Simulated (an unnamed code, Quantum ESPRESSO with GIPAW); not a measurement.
## CH4O: NMR parameters from first principles

Wanted: NMR shieldings and quadrupolar couplings for each site of CH4O.

Method: DFT, PBEsol, plane-wave PAW (pslibrary 1.0.0 recipes), scalar-relativistic, GIPAW; a patched development version of the program, in Quantum ESPRESSO with GIPAW 8.0dev (patched build).

## Step 1: The structure

The structure is orthorhombic, space group P2_12_12_1 (No. 19). Conventional cell: a = 4.641 Å, b = 4.873 Å, c = 8.867 Å, α = 90.00°, β = 90.00°, γ = 90.00°. O has 1 H at 1.02 Å and 1 C at 1.43 Å nearest. Nearest to C lie 3 H at 1.10 to 1.11 Å and 1 O at 1.43 Å. Nearest to H lie 1 C at 1.11 Å. H has 1 C at 1.10 Å nearest. H has 1 O at 1.02 Å nearest. Farther neighbours and most contacts between anions are not listed.

The cell is an entry of the Crystallography Open Database; it need not be the form that is stable at ambient conditions.

This structure had its atoms relaxed beforehand (DFT, PBEsol, plane-wave PAW (pslibrary 1.0.0 recipes), Quantum ESPRESSO with GIPAW), starting from the database entry, since shieldings follow bond lengths closely.

## Step 2: Self-consistent run

First the ground state. The response equations take the occupied wavefunctions as exact, so conv_thr is set much tighter than for an energy. No empty states are asked for: the response is solved without them. The mesh has a spacing of 0.46 Å⁻¹ at most. The PAW files were made with ld1.x from the pslibrary 1.0.0 recipes, with GIPAW reconstruction switched on.

Input file scf.in:

```
&control
  calculation = 'scf'
  prefix = 'x'
  outdir = './tmp/'
  pseudo_dir = './'
/
&system
  ibrav = 0
  nat = 24
  ntyp = 3
  ecutwfc = 55
  ecutrho = 330
  nbnd = 28
/
&electrons
  conv_thr = 1.0d-10
  mixing_beta = 0.7
  electron_maxstep = 100
/
ATOMIC_SPECIES
  O 15.999 O.pbesol-n-kjpaw_psl.1.0.0-gipaw.UPF
  C 12.011 C.pbesol-n-kjpaw_psl.1.0.0-gipaw.UPF
  H 1.008 H.pbesol-kjpaw_psl.1.0.0-gipaw.UPF
CELL_PARAMETERS angstrom
  4.64110000 0.00000000 0.00000000
  0.00000000 4.87280000 0.00000000
  0.00000000 0.00000000 8.86710000
ATOMIC_POSITIONS crystal
  O 0.26036707 0.28632714 0.56727932
  O 0.23963293 0.71367286 0.06727932
  O 0.73963293 0.78632714 0.93272068
  O 0.76036707 0.21367286 0.43272068
  C 0.25103997 0.54422321 0.64312562
  C 0.24896003 0.45577679 0.14312562
  C 0.74896003 0.04422321 0.85687438
  C 0.75103997 0.95577679 0.35687438
  H 0.06378634 0.55646131 0.71992839
  H 0.43621366 0.44353869 0.21992839
  H 0.93621366 0.05646131 0.78007161
  H 0.56378634 0.94353869 0.28007161
  H 0.24118638 0.71803896 0.56319685
  H 0.25881362 0.28196104 0.06319685
  H 0.75881363 0.21803896 0.93680315
  H 0.74118637 0.78196104 0.43680315
  H 0.44800128 0.56484368 0.71159992
  H 0.05199872 0.43515632 0.21159992
  H 0.55199872 0.06484368 0.78840008
  H 0.94800128 0.93515632 0.28840008
  H 0.06771118 0.25777742 0.51516718
  H 0.43228882 0.74222258 0.01516718
  H 0.93228882 0.75777742 0.98483282
  H 0.56771118 0.24222258 0.48483282
K_POINTS automatic
  3 3 2 1 1 1
```

The run is started by

```console
$ mpirun -np 4 pw.x -nk 4 -in scf.in > scf.out
```

Output:

```text
using ibrav=0 with symmetry is DISCOURAGED, use correct ibrav instead

     bravais-lattice index     =            0
     lattice parameter (alat)  =       8.7704  a.u.
     unit-cell volume          =    1353.2490 (a.u.)^3
     number of atoms/cell      =           24
     number of atomic types    =            3
     number of electrons       =        56.00
     number of Kohn-Sham states=           28
     kinetic-energy cutoff     =      55.0000  Ry
     charge density cutoff     =     330.0000  Ry
     scf convergence threshold =      1.0E-10
     mixing beta               =       0.7000
     number of iterations used =            8  plain     mixing
     Exchange-correlation= SLA-PW-PSX-PSC
                           (   1   4  10   8   0   0   0)
[...]
O                 6.00    15.99900     O ( 1.00)
     C                 4.00    12.01100     C ( 1.00)
     H                 1.00     1.00800     H ( 1.00)

      4 Sym. Ops. (no inversion) found ( 3 have fractional translation)
[...]
number of k points=     4
[...]
Dense  grid:   137043 G-vectors     FFT dimensions: (  54,  54, 100)

     Smooth grid:    74633 G-vectors     FFT dimensions: (  48,  48,  80)

     Check: negative core charge=   -0.000007

     Initial potential from superposition of free atoms

     starting charge      55.9997, renormalised to      56.0000
     Starting wfcs are   48 randomized atomic wfcs

     Self-consistent Calculation

     iteration #  1     ecut=    55.00 Ry     beta= 0.70
     Davidson diagonalization with overlap
     ethr =  1.00E-02,  avg # of iterations =  2.0

     total energy              =    -254.99768953 Ry
     estimated scf accuracy    <       2.13363988 Ry

     iteration #  2     ecut=    55.00 Ry     beta= 0.70
     Davidson diagonalization with overlap
     ethr =  3.81E-03,  avg # of iterations =  5.0

     total energy              =    -255.65899868 Ry
     estimated scf accuracy    <       0.42311174 Ry

     iteration #  3     ecut=    55.00 Ry     beta= 0.70
     Davidson diagonalization with overlap
     ethr =  7.56E-04,  avg # of iterations =  4.2

     total energy              =    -255.75878794 Ry
     estimated scf accuracy    <       0.04714835 Ry

[...]
total energy              =    -255.79715634 Ry
[...]
iteration # 24     ecut=    55.00 Ry     beta= 0.70
     Davidson diagonalization with overlap
     ethr =  1.74E-12,  avg # of iterations =  5.8

     total energy              =    -255.79715634 Ry
     estimated scf accuracy    <          6.8E-10 Ry

     iteration # 25     ecut=    55.00 Ry     beta= 0.70
     Davidson diagonalization with overlap
     ethr =  1.22E-12,  avg # of iterations =  4.2

     End of self-consistent calculation
     [one-electron energies left out]

!    total energy              =    -255.79715634 Ry
     total all-electron energy =      -922.363563 Ry
     estimated scf accuracy    <          1.5E-11 Ry

     The total energy is the sum of the following terms:
     one-electron contribution =    -140.25297063 Ry
     hartree contribution      =      89.83052026 Ry
     xc contribution           =     -58.85462354 Ry
     ewald contribution        =     -86.26551934 Ry
     one-center paw contrib.   =     -60.25456310 Ry

     convergence has been achieved in  25 iterations
[...]
JOB DONE.
```

Run time: 33 s. Hardware: 4 MPI ranks of Arm Neoverse V1, shared host; peak memory 0.64 GiB.

It converged in 25 cycles to an estimated accuracy of 1e-11 Ry, on 4 irreducible k-points.

## Step 3: Magnetic response

The job finds the current that a weak uniform field induces (applied as a long wave, q_gipaw) and the field that this current makes at each nucleus. On atoms with p or d valence electrons much of the paramagnetic part arises close to the nucleus, where the PAW partial waves rebuild the true states. pawproj makes the reconstruction use the PAW data sets' own projectors.

Input file nmr.in:

```
&inputgipaw
  job = 'nmr'
  prefix = 'x'
  tmp_dir = './tmp/'
  restart_mode = 'from_scratch'
  verbosity = 'low'
  q_gipaw = 0.01
  spline_ps = .true.
  conv_threshold = 1.0d-11
  use_nmr_macroscopic_shape = .false.
  pawproj(1) = .true.
  pawproj(2) = .true.
  pawproj(3) = .true.
/
```

The run is started by

```console
$ mpirun -np 4 gipaw.x -in nmr.in > nmr.out
```

Output:

```text
[banner, memory and clock lines left out]
[a note of our patched build left out]

     Parallelizing q-star over 1 images

     IMPORTANT: XC functional enforced from input :
     Exchange-correlation= PBESOL
                           (   1   4  10   8   0   0   0)
     Any further DFT definition will be discarded
     Please, verify this is what you really want

     Check: negative core charge=   -0.000007
[...]
projs nearly linearly dependent: l=0  n1,n2= 1, 2  s=  0.99970544
[...]
alpha_pv=     39.0714 eV

     spline_ps is .false., expect some extrapolation errors

     q-space interpolation up to    66.00 Rydberg

     GIPAW job: nmr
     NMR macroscopic correction: no
[...]
Computing the magnetic susceptibility     isolve=0    ethr=  0.1000E-10
     Starting from scratch
     k-point #    1 of     4      pool #  1    cpu time:       0.7
[...]
End of magnetic susceptibility calculation

     f-sum rule (1st term):
           -53.5326          0.0000          0.0000
             0.0000        -53.6252          0.0000
             0.0000          0.0000        -53.5129

     f-sum rule (2nd term):
            -0.7663          0.0000          0.0000
             0.0000         -0.7177          0.0000
             0.0000          0.0000         -0.7965

     f-sum rule (should be   -54.3079):
           -54.2989          0.0000          0.0000
             0.0000        -54.3428          0.0000
             0.0000          0.0000        -54.3094

[... susceptibilities left out ...]
     Contributions to the NMR chemical shifts: -------------------------------

     Macroscopic shape contribution in ppm:                    0.00
             0.0000          0.0000          0.0000
             0.0000          0.0000          0.0000
             0.0000          0.0000          0.0000

     Core contribution in ppm:

     Atom  1  O   pos: (  0.260367  0.300622  1.083821)  core sigma:         270.50
     Atom  2  O   pos: (  0.239633  0.749302  0.128541)  core sigma:         270.50
     Atom  3  O   pos: (  0.739633  0.825583  1.782019)  core sigma:         270.50
     Atom  4  O   pos: (  0.760367  0.224340  0.826739)  core sigma:         270.50
     Atom  5  C   pos: (  0.251040  0.571393  1.228730)  core sigma:         199.99
     Atom  6  C   pos: (  0.248960  0.478531  0.273450)  core sigma:         199.99
     Atom  7  C   pos: (  0.748960  0.046431  1.637110)  core sigma:         199.99
     Atom  8  C   pos: (  0.751040  1.003493  0.681830)  core sigma:         199.99
     Atom  9  H   pos: (  0.063786  0.584242  1.375466)  core sigma:           0.00
     Atom 10  H   pos: (  0.436214  0.465682  0.420186)  core sigma:           0.00
     Atom 11  H   pos: (  0.936214  0.059280  1.490374)  core sigma:           0.00
     Atom 12  H   pos: (  0.563786  0.990643  0.535094)  core sigma:           0.00
     Atom 13  H   pos: (  0.241186  0.753886  1.076021)  core sigma:           0.00
     Atom 14  H   pos: (  0.258814  0.296038  0.120741)  core sigma:           0.00
     Atom 15  H   pos: (  0.758814  0.228924  1.789819)  core sigma:           0.00
     Atom 16  H   pos: (  0.741186  0.820999  0.834539)  core sigma:           0.00
     Atom 17  H   pos: (  0.448001  0.593043  1.359554)  core sigma:           0.00
     Atom 18  H   pos: (  0.051999  0.456881  0.404274)  core sigma:           0.00
[...]
Atom 23  H   pos: (  0.932289  0.795608  1.881582)  core sigma:           0.00
     Atom 24  H   pos: (  0.567711  0.254315  0.926302)  core sigma:           0.00

     Bare contribution in ppm:

     Atom  1  O   pos: (  0.260367  0.300622  1.083821)  bare sigma:          82.38
[...]
Atom  2  O   pos: (  0.239633  0.749302  0.128541)  bare sigma:          82.38
[...]
Atom  3  O   pos: (  0.739633  0.825583  1.782019)  bare sigma:          82.38
[...]
Atom  4  O   pos: (  0.760367  0.224340  0.826739)  bare sigma:          82.38
[...]
Atom  5  C   pos: (  0.251040  0.571393  1.228730)  bare sigma:         -18.23
[...]
Atom  6  C   pos: (  0.248960  0.478531  0.273450)  bare sigma:         -18.23
[...]
Atom  7  C   pos: (  0.748960  0.046431  1.637110)  bare sigma:         -18.23
[...]
Atom  8  C   pos: (  0.751040  1.003493  0.681830)  bare sigma:         -18.23
[...]
Atom  9  H   pos: (  0.063786  0.584242  1.375466)  bare sigma:          19.78
[...]
Atom 10  H   pos: (  0.436214  0.465682  0.420186)  bare sigma:          19.78
[...]
Atom 11  H   pos: (  0.936214  0.059280  1.490374)  bare sigma:          19.78
[...]
Atom 12  H   pos: (  0.563786  0.990643  0.535094)  bare sigma:          19.78
[...]
Atom 13  H   pos: (  0.241186  0.753886  1.076021)  bare sigma:          19.59
[...]
Atom 14  H   pos: (  0.258814  0.296038  0.120741)  bare sigma:          19.59
[...]
Atom 15  H   pos: (  0.758814  0.228924  1.789819)  bare sigma:          19.59
[...]
Paramagnetic US L_R Q_R contribution in ppm:

     Atom  1  O   pos: (  0.260367  0.300622  1.083821)  para_lq sigma:        -206.41
[...]
Atom  2  O   pos: (  0.239633  0.749302  0.128541)  para_lq sigma:        -206.41
[...]
Atom  3  O   pos: (  0.739633  0.825583  1.782019)  para_lq sigma:        -206.41
[...]
Atom  4  O   pos: (  0.760367  0.224340  0.826739)  para_lq sigma:        -206.41
[...]
Atom  5  C   pos: (  0.251040  0.571393  1.228730)  para_lq sigma:         -23.79
[...]
Atom  6  C   pos: (  0.248960  0.478531  0.273450)  para_lq sigma:         -23.79
[...]
Atom  7  C   pos: (  0.748960  0.046431  1.637110)  para_lq sigma:         -23.79
[...]
Atom  8  C   pos: (  0.751040  1.003493  0.681830)  para_lq sigma:         -23.79
[...]
Atom  9  H   pos: (  0.063786  0.584242  1.375466)  para_lq sigma:           0.00
[...]
Atom 10  H   pos: (  0.436214  0.465682  0.420186)  para_lq sigma:           0.00
[...]
Atom 11  H   pos: (  0.936214  0.059280  1.490374)  para_lq sigma:           0.00
[...]
Atom 12  H   pos: (  0.563786  0.990643  0.535094)  para_lq sigma:           0.00
[...]
Atom 13  H   pos: (  0.241186  0.753886  1.076021)  para_lq sigma:           0.00
[...]
Atom 14  H   pos: (  0.258814  0.296038  0.120741)  para_lq sigma:           0.00
[...]
Atom 15  H   pos: (  0.758814  0.228924  1.789819)  para_lq sigma:           0.00
[...]
Atom 16  H   pos: (  0.741186  0.820999  0.834539)  para_lq sigma:           0.00
[...]
Atom 17  H   pos: (  0.448001  0.593043  1.359554)  para_lq sigma:           0.00
[...]
Atom 18  H   pos: (  0.051999  0.456881  0.404274)  para_lq sigma:           0.00
[...]
Atom 23  H   pos: (  0.932289  0.795608  1.881582)  para_lq sigma:           0.00
[...]
Atom 24  H   pos: (  0.567711  0.254315  0.926302)  para_lq sigma:           0.00
[...]
Total NMR chemical shifts in ppm: ---------------------------------------
     (adopting the Simpson convention for anisotropy and asymmetry)-----------

     Atom  1  O   pos: (  0.260367  0.300622  1.083821)  Total sigma:         290.36
           349.9842          8.9221         22.5482
            -3.8108        237.2426        -27.2026
            17.1195        -19.7578        283.8501

     O       1    anisotropy:     97.87    eta:    0.9536
[...]
Atom  2  O   pos: (  0.239633  0.749302  0.128541)  Total sigma:         290.36
[... its tensor is left out ...]
     Atom  3  O   pos: (  0.739633  0.825583  1.782019)  Total sigma:         290.36
[... its tensor is left out ...]
     Atom  4  O   pos: (  0.760367  0.224340  0.826739)  Total sigma:         290.36
[... its tensor is left out ...]
     Atom  5  C   pos: (  0.251040  0.571393  1.228730)  Total sigma:         118.30
            88.4178          0.4807         -2.1173
            -0.2519        151.7515         29.6879
            -1.9125         31.5496        114.7193

     C       5    anisotropy:     76.10    eta:    0.1921
[...]
Atom  6  C   pos: (  0.248960  0.478531  0.273450)  Total sigma:         118.30
[... its tensor is left out ...]
     Atom  7  C   pos: (  0.748960  0.046431  1.637110)  Total sigma:         118.30
[... its tensor is left out ...]
     Atom  8  C   pos: (  0.751040  1.003493  0.681830)  Total sigma:         118.30
[... its tensor is left out ...]
     Atom  9  H   pos: (  0.063786  0.584242  1.375466)  Total sigma:          20.88
            20.0021         -1.0415         -2.7737
            -2.2103         20.1996          4.5972
            -3.7698          3.1836         22.4332

     H       9    anisotropy:      9.44    eta:    0.2419
[...]
Atom 10  H   pos: (  0.436214  0.465682  0.420186)  Total sigma:          20.88
[... its tensor is left out ...]
     Atom 11  H   pos: (  0.936214  0.059280  1.490374)  Total sigma:          20.88
[... its tensor is left out ...]
     Atom 12  H   pos: (  0.563786  0.990643  0.535094)  Total sigma:          20.88
[... its tensor is left out ...]
     Atom 13  H   pos: (  0.241186  0.753886  1.076021)  Total sigma:          20.70
            17.6149         -0.1360         -0.1822
            -0.2064         26.1283         -2.3912
             0.0481          0.2900         18.3455

     H      13    anisotropy:      8.36    eta:    0.1113
[...]
Atom 14  H   pos: (  0.258814  0.296038  0.120741)  Total sigma:          20.70
[... its tensor is left out ...]
     Atom 15  H   pos: (  0.758814  0.228924  1.789819)  Total sigma:          20.70
[... its tensor is left out ...]
     Atom 16  H   pos: (  0.741186  0.820999  0.834539)  Total sigma:          20.70
[... its tensor is left out ...]
     Atom 17  H   pos: (  0.448001  0.593043  1.359554)  Total sigma:          20.99
            20.3511          1.1750          2.4867
             2.5557         20.5078          4.2047
             3.7593          3.0747         22.1166

     H      17    anisotropy:      9.01    eta:    0.2001
[...]
Atom 18  H   pos: (  0.051999  0.456881  0.404274)  Total sigma:          20.99
[... its tensor is left out ...]
     Atom 19  H   pos: (  0.551999  0.068081  1.506286)  Total sigma:          20.99
[... its tensor is left out ...]
     Atom 20  H   pos: (  0.948001  0.981843  0.551006)  Total sigma:          20.99
[... its tensor is left out ...]
     Atom 21  H   pos: (  0.067711  0.270647  0.984258)  Total sigma:          16.22
            32.3428          3.2636         12.6620
             6.1753          5.5721          3.4995
            14.1742          3.9533         10.7505

     H      21    anisotropy:     35.33    eta:    0.1111
[...]
Atom 22  H   pos: (  0.432289  0.779277  0.028978)  Total sigma:          16.22
[... its tensor is left out ...]
     Atom 23  H   pos: (  0.932289  0.795608  1.881582)  Total sigma:          16.22
[... its tensor is left out ...]
     Atom 24  H   pos: (  0.567711  0.254315  0.926302)  Total sigma:          16.22
[... its tensor is left out ...]
```

It took 2.8 min on 4 MPI ranks; peak memory 0.44 GiB; 11 min of CPU time.

The f-sum rule is met to 0.035 of 54.3 (0.06 %). Converged shieldings require that this miss be small, but a small miss does not prove them.

From the symmetric part of each tensor, with principal values σ11 ≤ σ22 ≤ σ33: σ_iso is their mean, the span is σ33 − σ11 and the skew 3(σ_iso − σ22)/span. (gipaw.x prints an anisotropy in another convention.)

| site | atom no. | atoms in cell | σ_iso (ppm) | span (ppm) | skew |
| --- | --- | --- | --- | --- | --- |
| O | 1 | 4 | 290.4 | 129.0 | 0.04 |
| C | 5 | 4 | 118.3 | 81.0 | 0.76 |
| H(1) | 9 | 4 | 20.88 | 10.20 | 0.70 |
| H(2) | 13 | 4 | 20.70 | 8.67 | 0.86 |
| H(3) | 17 | 4 | 20.99 | 9.61 | 0.75 |
| H(4) | 21 | 4 | 16.22 | 36.64 | 0.86 |

The macroscopic shape term is switched off. For a spherical sample the valence susceptibility of this run would add about 5 ppm to every site, a rough estimate, since the susceptibility converges slowly and lacks part of the PAW terms. Differences within the crystal don't depend on it, but shieldings of different compounds can't be compared to better than a few ppm without it.

In this run the largest span is that of O (site symmetry 1), with principal values 226.6, 288.8 and 355.6 ppm.

(Continued in part 2 of 2.)

[Banner, clock, file and message-heading lines were taken out of the pw.x and gipaw.x logs.]

[Logs are printed without paths, hosts, clocks, repeated set-up lines and the standing remarks that a program may print on its own settings, such as how far it seeks lower states.]

[Hosts, paths, dates, database ids (printed as entryN), source tags and the programs' standing remarks are cut or masked in the printed files.]

[Where no reference line passes its bar on scatter, no shift is given, so a measured shift of this compound may stand uncompared.]
